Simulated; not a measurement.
# V_Cl in AgCl (Fm-3m), charge 0, part 2 of 2

Aim: the structure, spin and electronic states of V_Cl in AgCl (Fm-3m) with charge 0. The model is a cell of 54 host atoms with 1 Cl taken out.

Plane-wave PAW DFT, r2SCAN; relaxation and single points of a defect supercell.

So far: The starting structure; Geometry, r2SCAN.

## 3. Levels and charges at this geometry

Level of this step: plane-wave PAW DFT, r2SCAN; single point of a neutral defect supercell on the structure relaxed with r2SCAN; PAW set soft_1.

Defect states can disperse in a cell of this size, so the energy is taken again at a 2×2×2 shifted mesh, on the relaxed structure. This run also reports how far each state near the gap is spread, and the spin density at the nuclei.

The sampling is now a 2×2×2 shifted mesh.

File q0_M1.point/input.yaml:

```yaml
crystal:
  checkpoint: "../q0_M1.relax.run"
  host: checkpoint
basis:
  ecutwfc: 500
  xc_grid: 2
hamiltonian:
  xc: r2scan
  pseudopotentials: { kind: paw, paw: { folder: soft_1 } }
kpoints:
  mp_grid: { grid: [2, 2, 2], shift: [0.5, 0.5, 0.5] }
magnetization:
  spin_polarized: true
  initial_magnetization: 1
  spin_locking: { lock_magnetization: hard }
scf:
  occupations: { method: fermi_dirac, width: 0.01 }
  max_iter: 60
output:
  forces: true
  eigenvalues: true
  charged_corrections:
    epsilon: 5.33
    static_epsilon: 16.41
    defect_position: [0.5, 0.5, 0.5]
  eigenstates: { localisation: true }
  populations: true
  efg: {}
  band_densities: [{ bands: [v1, v1] }, { bands: [c1, c1] }]
  write_density: true
  write_potential: true
  volumetric_format: npy
checkpoint:
  read: "../q0_M1.relax.run"
  write: "../q0_M1.point.run"
  compress: false
  write_wavefunctions: false
  write_every: 100000
```

The run is started by

```console
$ dft run input.yaml --threads 4 --pin off --max-ram 15073MiB --backend cpu --events-out ev --progress --plain --runs-dir out
```

Numbers of over 12 decimals in the logs are rounded to 6 here.

The program printed:

```text
[...]
crystal.checkpoint: the structure is that of <dir>, a `relax` run, at its step 8: its result, under r2scan at a charge of 0 e; 53 atoms read, 0 with a starting moment; crystal.structure_sha256 for this input is
Ag: output.efg is read without spin–orbit coupling, which moves field gradients at and beside such atoms by some per cent and up to a factor of two; PAW files take it under magnetization.noncollinear and magnetization.spin_orbit
[...]
Crystal: 53 atoms, lattice volume = 1151.026 Å³
Basis set: ecut = 500 eV, 29123 PW (Γ), exchange–correlation on 180×180×180 points (8 copies of the dense FFT grid, shifted against one another)
Bands: 418, of which v1, the nominal top of the filled ones, is band 348 counted from 1 (347 counted from 0)
Symmetry: 1 space group operations
[...]
k-points: 4 of 8 (time reversal used)
[...]
Stability of the state it starts from, as read at its close in the collinear treatment: not read, because the mixer in use, unlike msr1, does not test its closes by its own steps (another_mixer); its run was given moments
Starting moments: Σ|m| = 1 μB on 53 of 53 sites; this step starts from the density that it was given
[...]
SCF iter  10: F=-233511.846529 eV  HF=-233511.846529 eV  |F-HF|=1.85e-8  |Δ(HF+E_count)|=   2.04e-8  Δρ=7.46e-7 (↑7.32e-7 ↓7.46e-7)  dr2=1.77e-8  dr2_τ=2.18e-10  dr2_m=5.54e-10  M=1.000 μB ∫|m|=1.094 μB  ethr=1.03e-11  ⟨swp⟩=8.0  Hψ=19032  notcnv=0
SCF 1 converged in 10 iterations: F = -233511.846529 eV  dr2 = 1.77e-8
[...]
this state was not tested for a lower state beside it, because the mixer in use, unlike msr1, does not test its closes by its own steps (another_mixer; see scf.mixing.algorithm and scf.lower_state_search)
SCF converged after 10 iterations
Magnetization: 1.0000 μB (348.0000 up, 347.0000 down)
Absolute magnetization: 1.1340 μB (∫|ρ↑−ρ↓|, with the PAW one-centre terms)
[...]
Per-site moments (μB) at R_I (Å): [(0.00154767, 1.148125), (0.00255833, 1.139193), (0.0069833, 1.139145), [... 50 left out ...]
Free energy (F): -233511.846529 eV
[...]
Internal energy: -233511.846528 eV  (E = F + TS)
E sigma→0 (E₀):  -233511.846528 eV
Entropy (-TS):   -0.000000 eV (-0.000 meV/atom)
Fermi energy:    7.693959 (↑ 8.727705, ↓ 7.551150) eV
[...]
--- Forces (eV/Å), atoms counted from 1 ---
  atom   1  Ag     0.00433718     0.00168295    -0.00170749
  atom   2  Cl     0.00627402     0.00342522     0.00767014
  [... 9 atoms left out ...]
  atom  12  Cl     0.00606341    -0.00158535    -0.00760486
  [... 3 atoms left out ...]
  atom  16  Cl     0.00615920     0.00020391     0.00388430
  [... 5 atoms left out ...]
  atom  22  Cl    -0.00566368    -0.00036911    -0.01832902
  [... 5 atoms left out ...]
  atom  28  Ag    -0.00988279    -0.00570658     0.03780653
  atom  29  Cl     0.00796152     0.01219793    -0.00016818
  [... 2 atoms left out ...]
  atom  32  Ag    -0.00679954     0.03668124     0.00011523
  [... 1 atom left out ...]
  atom  34  Ag    -0.03755581     0.00707639     0.00471902
  [... 9 atoms left out ...]
  atom  44  Ag     0.03729442    -0.01037676    -0.00405407
  [... 1 atom left out ...]
  atom  46  Ag     0.00881093    -0.03717705     0.00334536
  [... 3 atoms left out ...]
  atom  50  Ag     0.00611749     0.00525790    -0.03500924
  [... 3 atoms left out ...]
  max |Σ_I F_I| component: 1.42e-2 eV/Å
--- PAW observables at the nuclei: V_zz in 10²¹ V/m², potentials from the cell's mean, atoms counted from 1 ---
  [... 22 lines on atoms farther from the defect left out ...]
  atom  12  Cl V_zz =    +4.777553   η = 0.7130   by run symmetry: allowed
            electrostatic potential = -1777.024943 V   contact ρ = 24242.797868 e/Å³   contact ρ_s (e/Å³): all electrons +0.206311, valence +0.194124
  [... 6 lines on atoms farther from the defect left out ...]
  atom  16  Cl V_zz =    +4.885542   η = 0.6685   by run symmetry: allowed
[...]
atom  22  Cl V_zz =    +4.943653   η = 0.6680   by run symmetry: allowed
[...]
atom  28  Ag V_zz =    +4.234728   η = 0.0825   by run symmetry: allowed
[...]
atom  29  Cl V_zz =    +5.054984   η = 0.6419   by run symmetry: allowed
[...]
atom  32  Ag V_zz =    +4.293143   η = 0.0823   by run symmetry: allowed
[...]
atom  34  Ag V_zz =    +4.341319   η = 0.1007   by run symmetry: allowed
[...]
atom  44  Ag V_zz =    +4.355670   η = 0.0461   by run symmetry: allowed
[...]
atom  46  Ag V_zz =    +4.272746   η = 0.1321   by run symmetry: allowed
[...]
atom  50  Ag V_zz =    +4.201972   η = 0.0227   by run symmetry: allowed
[...]
--- Band table (eV; the first three rows and the last of 8) ---
[...]
[... further k-points left out ...]
--- Löwdin populations: 53 sites ---
  site symbol       q [e]    m [muB]
     0     Ag     18.4040     0.0012
     1     Cl      7.5241     0.0026
  [... 9 atoms left out ...]
    11     Cl      7.5256     0.0310
  [... 3 atoms left out ...]
    15     Cl      7.5248     0.0328
  [... 5 atoms left out ...]
    21     Cl      7.5252     0.0325
  [... 5 atoms left out ...]
    27     Ag     18.4750     0.0664
    28     Cl      7.5243     0.0336
  [... 2 atoms left out ...]
    31     Ag     18.4733     0.0662
  [... 1 atom left out ...]
    33     Ag     18.4712     0.0655
  [... 9 atoms left out ...]
    43     Ag     18.4715     0.0657
  [... 1 atom left out ...]
    45     Ag     18.4729     0.0659
  [... 3 atoms left out ...]
    49     Ag     18.4760     0.0670
  [... 3 atoms left out ...]
  spilling = 0.003030 (of n_electrons = 695.000000)
--- Band densities, each state counted as filled ---
  window                                       electrons  max residual (eV)  cut levels
  bands: [v1, v1]                    1.000000 + 1.000000             3.4e-4           0
  bands: [c1, c1]                    1.000000 + 1.000000             3.2e-4           0
```

The job ended after 9.2 min (4 threads of Arm Neoverse V2, shared host; peak memory 11 GiB).

Under r2SCAN at a 2×2×2 shifted mesh the largest force component on this structure is 0.04 eV/Å.

States next to the filling edge at the first k-point, on the run's own zero (eigenstates.tsv). The participation number counts the atoms that a state is spread over, of 53; bands count from 0.

| spin | band | energy (eV) | occupation | participation | largest share on | share |
| --- | --- | --- | --- | --- | --- | --- |
| down | 341 | 7.279 | 1.00 | 39.7 | Ag11 | 0.04 |
| down | 342 | 7.358 | 1.00 | 36.1 | Ag52 | 0.05 |
| down | 343 | 7.360 | 1.00 | 36.3 | Ag27 | 0.05 |
| down | 344 | 7.382 | 1.00 | 40.2 | Ag15 | 0.04 |
| down | 345 | 7.418 | 1.00 | 36.6 | Ag52 | 0.04 |
| down | 346 | 7.419 | 1.00 | 36.5 | Ag27 | 0.04 |
| down | 347 | 7.675 | 0.00 | 19.1 | Ag44 | 0.09 |
| down | 348 | 9.774 | 0.00 | 49.9 | Ag27 | 0.03 |
| down | 349 | 10.702 | 0.00 | 28.5 | Ag32 | 0.07 |
| down | 350 | 10.959 | 0.00 | 14.2 | Ag46 | 0.15 |
| down | 351 | 10.967 | 0.00 | 14.3 | Ag28 | 0.12 |
| up | 342 | 7.348 | 1.00 | 35.8 | Ag52 | 0.05 |
| up | 343 | 7.349 | 1.00 | 36.2 | Ag27 | 0.05 |
| up | 344 | 7.372 | 1.00 | 39.8 | Ag15 | 0.04 |
| up | 345 | 7.409 | 1.00 | 36.4 | Ag52 | 0.04 |
| up | 346 | 7.411 | 1.00 | 36.1 | Ag27 | 0.04 |
| up | 347 | 7.463 | 1.00 | 21.4 | Ag34 | 0.08 |
| up | 348 | 9.733 | 0.00 | 49.8 | Ag27 | 0.03 |
| up | 349 | 10.621 | 0.00 | 25.9 | Ag32 | 0.07 |
| up | 350 | 10.838 | 0.00 | 13.4 | Ag46 | 0.15 |
| up | 351 | 10.846 | 0.00 | 13.4 | Ag28 | 0.13 |
| up | 352 | 11.259 | 0.00 | 33.9 | Ag42 | 0.06 |

Valence electrons by atom (Löwdin), nearest atoms first, with the excess over far atoms of the same element, which can also hold differences between inequivalent host sites (the log counts sites from 0):

| atom | distance from the centre (Å) | electrons | excess |
| --- | --- | --- | --- |
| Ag28 | 2.05 | 18.475 | 0.085 |
| Ag50 | 2.06 | 18.476 | 0.086 |
| Ag32 | 2.07 | 18.473 | 0.084 |
| Ag46 | 2.08 | 18.473 | 0.083 |
| Ag34 | 2.09 | 18.471 | 0.082 |
| Ag44 | 2.09 | 18.471 | 0.082 |
| Cl29 | 3.83 | 7.524 | -0.011 |
| Cl22 | 3.84 | 7.525 | -0.010 |

The largest moments in the atoms' spheres: Ag34 0.04, Ag44 0.04, Ag32 0.04, Ag46 0.04, Ag50 0.04, Ag28 0.04 μB.

Isotropic hyperfine couplings from the contact spin densities (Fermi contact term with core polarisation, no dipolar part), the largest:

| atom | isotope | distance from the centre (Å) | contact spin density (e/Å³) | A (MHz) |
| --- | --- | --- | --- | --- |
| Ag50 | 107Ag | 2.06 | 4.99 | -134.5 |
| Ag28 | 107Ag | 2.05 | 4.89 | -131.7 |
| Ag32 | 107Ag | 2.07 | 4.80 | -129.4 |
| Ag46 | 107Ag | 2.08 | 4.75 | -128.0 |
| Ag44 | 107Ag | 2.09 | 4.68 | -126.0 |
| Ag34 | 107Ag | 2.09 | 4.64 | -124.9 |
| Cl29 | 35Cl | 3.83 | 0.225 | 14.6 |
| Cl16 | 35Cl | 3.85 | 0.219 | 14.2 |
| Cl22 | 35Cl | 3.84 | 0.217 | 14.1 |
| Cl26 | 35Cl | 3.85 | 0.214 | 13.9 |

Spin density in the ac plane at fractional y = 0.500, through the centre, with atoms of Cl within 0.45 Å of it.

Ten even steps from '0' (-0.05 × 1e-2 e/Å³) to '9' (2.03 × 1e-2 e/Å³), each cell a mean:
```
001000000000000100000000000000000
012321000000001331000000000000000
012683000000000486200000000000000
001353121000001246310000000000000
000001684000002684100000000000000
000001574000000168510000000000000
000000010001222000100000000000000
000000000023455431000000000000000
000000001245666665421000000000000
000000000256667776653100000000000
012212410145667887665310242032100
012672682025678999876520177267310
001364275003567899877641027426420
000011012001356678776653101200110
000000000000135667666654100000000
000000000000002345666542100000000
000000000000000012344320000000000
000000000000001320011100022100000
000000000000001697200000279510000
000000000000000135410000146211000
000000000000001585100000000177310
000000000000000256300000000046420
000000000000000012110000000001210
000000000000000000000000000000000
```
Columns run along a (11.8 Å), rows up along c (11.8 Å). Atoms in or near the plane, at fractional coordinates: Cl at (0.17, 0.17), Cl at (0.17, 0.50), Cl at (0.17, 0.83), Cl at (0.50, 0.17), Cl at (0.50, 0.83), Cl at (0.83, 0.17), Cl at (0.83, 0.50), Cl at (0.83, 0.83).

Valence density in the ac plane at fractional y = 0.500, through the centre, with atoms of Cl within 0.45 Å of it. It is the smooth field of the valence electrons, not physical close to the nuclei.

Values in e/Å³, 13 rows by 16 columns, each cell a mean:
```
0.1 0.2 0.2 0.1 0.1 0.1 0.2 0.2 0.1 0.1 0.1 0.1 0.3 0.2 0.1 0.0
0.1 0.7 1.3 0.8 0.1 0.1 0.5 1.3 1.0 0.2 0.1 0.2 1.2 1.2 0.5 0.1
0.1 0.4 1.2 1.4 0.5 0.1 0.2 1.1 1.4 0.8 0.1 0.1 0.7 1.3 1.2 0.2
0.1 0.1 0.2 0.5 0.3 0.1 0.1 0.2 0.5 0.4 0.1 0.1 0.1 0.3 0.4 0.1
0.1 0.1 0.1 0.1 0.1 0.2 0.2 0.2 0.2 0.1 0.1 0.1 0.1 0.1 0.1 0.1
0.1 0.6 1.1 0.5 0.2 0.2 0.2 0.1 0.2 0.2 0.1 0.3 1.0 0.9 0.2 0.1
0.1 0.5 1.3 1.4 0.5 0.2 0.2 0.1 0.1 0.2 0.2 0.2 1.1 1.2 1.0 0.1
0.1 0.1 0.4 0.9 0.4 0.1 0.2 0.2 0.2 0.2 0.2 0.2 0.2 0.8 0.7 0.2
0.1 0.1 0.1 0.1 0.1 0.1 0.1 0.2 0.2 0.2 0.2 0.1 0.1 0.1 0.1 0.1
0.1 0.5 0.6 0.2 0.1 0.1 0.4 0.8 0.4 0.1 0.1 0.3 0.7 0.5 0.1 0.1
0.1 0.8 1.3 1.1 0.2 0.1 0.4 1.4 1.3 0.5 0.1 0.2 1.3 1.2 0.8 0.1
0.1 0.2 0.9 1.3 0.4 0.1 0.1 0.5 1.2 0.7 0.1 0.1 0.4 1.1 0.9 0.2
0.0 0.1 0.1 0.2 0.1 0.1 0.1 0.1 0.1 0.1 0.1 0.1 0.1 0.1 0.1 0.1
```
Columns run along a (11.8 Å), rows up along c (11.8 Å). Atoms in or near the plane, at fractional coordinates: Cl at (0.17, 0.17), Cl at (0.17, 0.50), Cl at (0.17, 0.83), Cl at (0.50, 0.17), Cl at (0.50, 0.83), Cl at (0.83, 0.17), Cl at (0.83, 0.50), Cl at (0.83, 0.83).

Electrostatic potential energy in the ac plane at fractional y = 0.500, through the centre, with atoms of Cl within 0.45 Å of it. With pseudopotentials it is smooth inside the atoms' cores, unlike the true potential.

Ten even steps from '0' (-33 eV) to '9' (12 eV), each cell a mean:
```
999999999999999999999999999999999
999989999999998899999999988899999
998522589999984236899999841158999
999500038999993000489999840003899
999830005999997200069999983001699
999985336999999852369999998644799
999999989999999998899999999999999
999999999999988999999999999999999
999999999999998999999999999999999
999878999988999999989999988899999
998511489998899999999999831269999
999500027999999999999999830004899
999840004999999999999999972001799
999996446999988999999889998534799
999999999999998999999989999999999
999999999999999999989999999999999
999999999999999999999999999999999
999888999999997779999999877899999
998412589999983113799999730148999
998400038999994000289999830003899
999830016999998400069999983001699
999986347999999975579999998645899
999999999999999999999999999999999
999999999999999999999999999999999
```
Columns run along a (11.8 Å; values clipped at the 3rd and 97th percentile), rows up along c (11.8 Å). Atoms in or near the plane, at fractional coordinates: Cl at (0.17, 0.17), Cl at (0.17, 0.50), Cl at (0.17, 0.83), Cl at (0.50, 0.17), Cl at (0.50, 0.83), Cl at (0.83, 0.17), Cl at (0.83, 0.50), Cl at (0.83, 0.83).

From the caveats of place-levels on the r2SCAN run of this state at a 2×2×2 shifted mesh, each cut to its opening words:

- charge 0 (1 μB): its alignment with the host at atomic sites is doubtful: the cell is too small to show whether the defect's potential has decayed: take a larger one
- charge 0 (1 μB): its moments are held at its close (magnetization.spin_locking), by a field of 0.019 eV a Bohr magneton, and its energy and levels are of the state that this [...]
- charge 0 (1 μB): flagged: stability check not made

## 4. Results

* charge: 0
* total moment: 1.00 μB, locked in the input
* energy gained in the first finished relaxation of this state as set up: 1.17 eV, from the randomly displaced start
* largest displacement from the ideal sites: 0.72 Å
* atoms nearest to the centre: Ag 2.05, Ag 2.06, Ag 2.07, Ag 2.08, Ag 2.09, Ag 2.09 Å
* states at the filling edge: highest filled above lowest empty
* largest moment in an atom's sphere: 0.04 μB on Ag34; 5 others come within a tenth of that

At charge 0 the cell relaxes by 1.17 eV from its start (a figure that depends in part on that start) in its first finished relaxation; after the last one (r2SCAN) atoms stand up to 0.72 Å from the ideal sites. place-levels (r2SCAN) holds charge 0 at 1 μB, and puts (+1/0) at 0.54 eV (no change of the lowest state) and (0/−1) at 0.13 eV (no change of the lowest state) above the valence top, with a gap of 1.47 eV. The energy fell by 1.166 eV from the randomly displaced start; against the sites as typed, Ag50 ends farthest off, by 0.72 Å, once the mean shift is taken out. Under r2SCAN at a 2×2×2 shifted mesh, the highest filled level lies above the lowest empty one, over k-points or spin channels, under a smearing of 0.01 eV. Limits: r2SCAN makes the gap too small and tends to spread out bound carriers; spin–orbit coupling, which can matter with heavy atoms, is left out.

[Logs are printed without paths, hosts, clocks, repeated set-up lines and the standing remarks that a program may print on its own settings, such as how far it seeks lower states.]

[Hosts, paths, dates, database ids (printed as entryN), source tags and the programs' standing remarks are cut or masked in the printed files.]

[A defect's name tells the site on which it was built; relaxed atoms can leave that site.]

[For some hosts the program warned that the k-mesh of the response run may be too coarse for force constants and the static dielectric constant; such warnings are not shown here.]
